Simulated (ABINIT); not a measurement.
Two runs on SnSe2 (P-3m1).

It takes space group P-3m1 (No. 164, trigonal). The conventional cell has a = 3.811 Å, b = 3.811 Å, c = 6.136 Å, α = 90.00°, β = 90.00°, γ = 120.00°. Nearest to Sn lie 6 Se at 2.68 Å. Se has 3 Sn at 2.68 Å nearest. Farther neighbours and most contacts between anions are not listed.

```
Sn Se
1.0
     3.81100    0.00000    0.00000
    -1.90550    3.30042    0.00000
     0.00000    0.00000    6.13600
Sn Se
1 2
Direct
  0.00000 0.00000 0.00000
  0.33333 0.66667 0.24900
  0.66667 0.33333 0.75100
```

The cell and positions come from the Crystallography Open Database and are kept as given unless a step says otherwise.

The first (ABINIT, G0W0 on PBE, norm-conserving files, 3×3×2 mesh, 124 bands, screening to 108.8 eV, Godby-Needs plasmon pole) moved the gap on the mesh from 1.10 eV to 1.67 eV.

Q: What gap does the second give (ABINIT, QSGW on PBE, norm-conserving files, 3×3×2 mesh, 124 bands, screening to 108.8 eV, Godby-Needs plasmon pole, carried to self-consistency)?

1.82 eV, that is +0.15 eV from the first. Updating levels and orbitals weakens the screening, and without vertex terms the gap overshoots.

A denser mesh or path gives a starting gap of 0.72 eV: the GW mesh misses a band edge, so its gaps are not the fundamental one.

The 3×3×2 mesh is coarse for this cell, which bears on the long-range parts of exchange and screening.

Measured cost of this study's runs, whether or not they are used above (ABINIT, PBE, SnSe2, 3 atoms, cutoff 48 Ha), all on 4 MPI ranks of Arm Neoverse N1, shared host:

| run | k-mesh | bands | screening cutoff | frequencies | runs | wall time |
| --- | --- | --- | --- | --- | --- | --- |
| SCF | 6×6×4 | – | – | – | 1 | 2.6 min |
| states at fixed density | 3×3×2 | 136 | – | – | 1 | 1.7 min |
| screening | 3×3×2 | 124 | 4 Ha | plasmon pole | 1 | 79 s |
| G0W0 self-energy | 3×3×2 | 124 | 4 Ha | plasmon pole | 1 | 9.6 s |
| QSGW self-energy, one cycle | 3×3×2 | 124 | 4 Ha | plasmon pole | 6 | 3.2 min each |
| screening, one cycle | 3×3×2 | 124 | 4 Ha | plasmon pole | 10 | 38 to 46 s each |

Each time is that of one step. Some steps read the files of earlier runs, which need not all be listed here.

[Paths, hosts, dates, memory and timing lines, banners, echoed tables and standing remarks are left out of the program output.]

[Logs are printed without paths, hosts, clocks, repeated set-up lines and the standing remarks that a program may print on its own settings, such as how far it seeks lower states.]

[Runs of the session that timed out or met a known fault of the program may be left out.]

[Hosts, paths, dates, database ids (printed as entryN), source tags and the programs' standing remarks are cut or masked in the printed files.]

[G0W0 gaps are taken among the corrected bands and points alone; a level outside them can change the order at an edge.]

[Where the unnamed code stands beside ABINIT at settings called matched, ABINIT's density can come from a denser mesh and the files from another edition; pairs whose starting gaps differed by over 0.03 eV were left out, so agreement reads better than it is.]
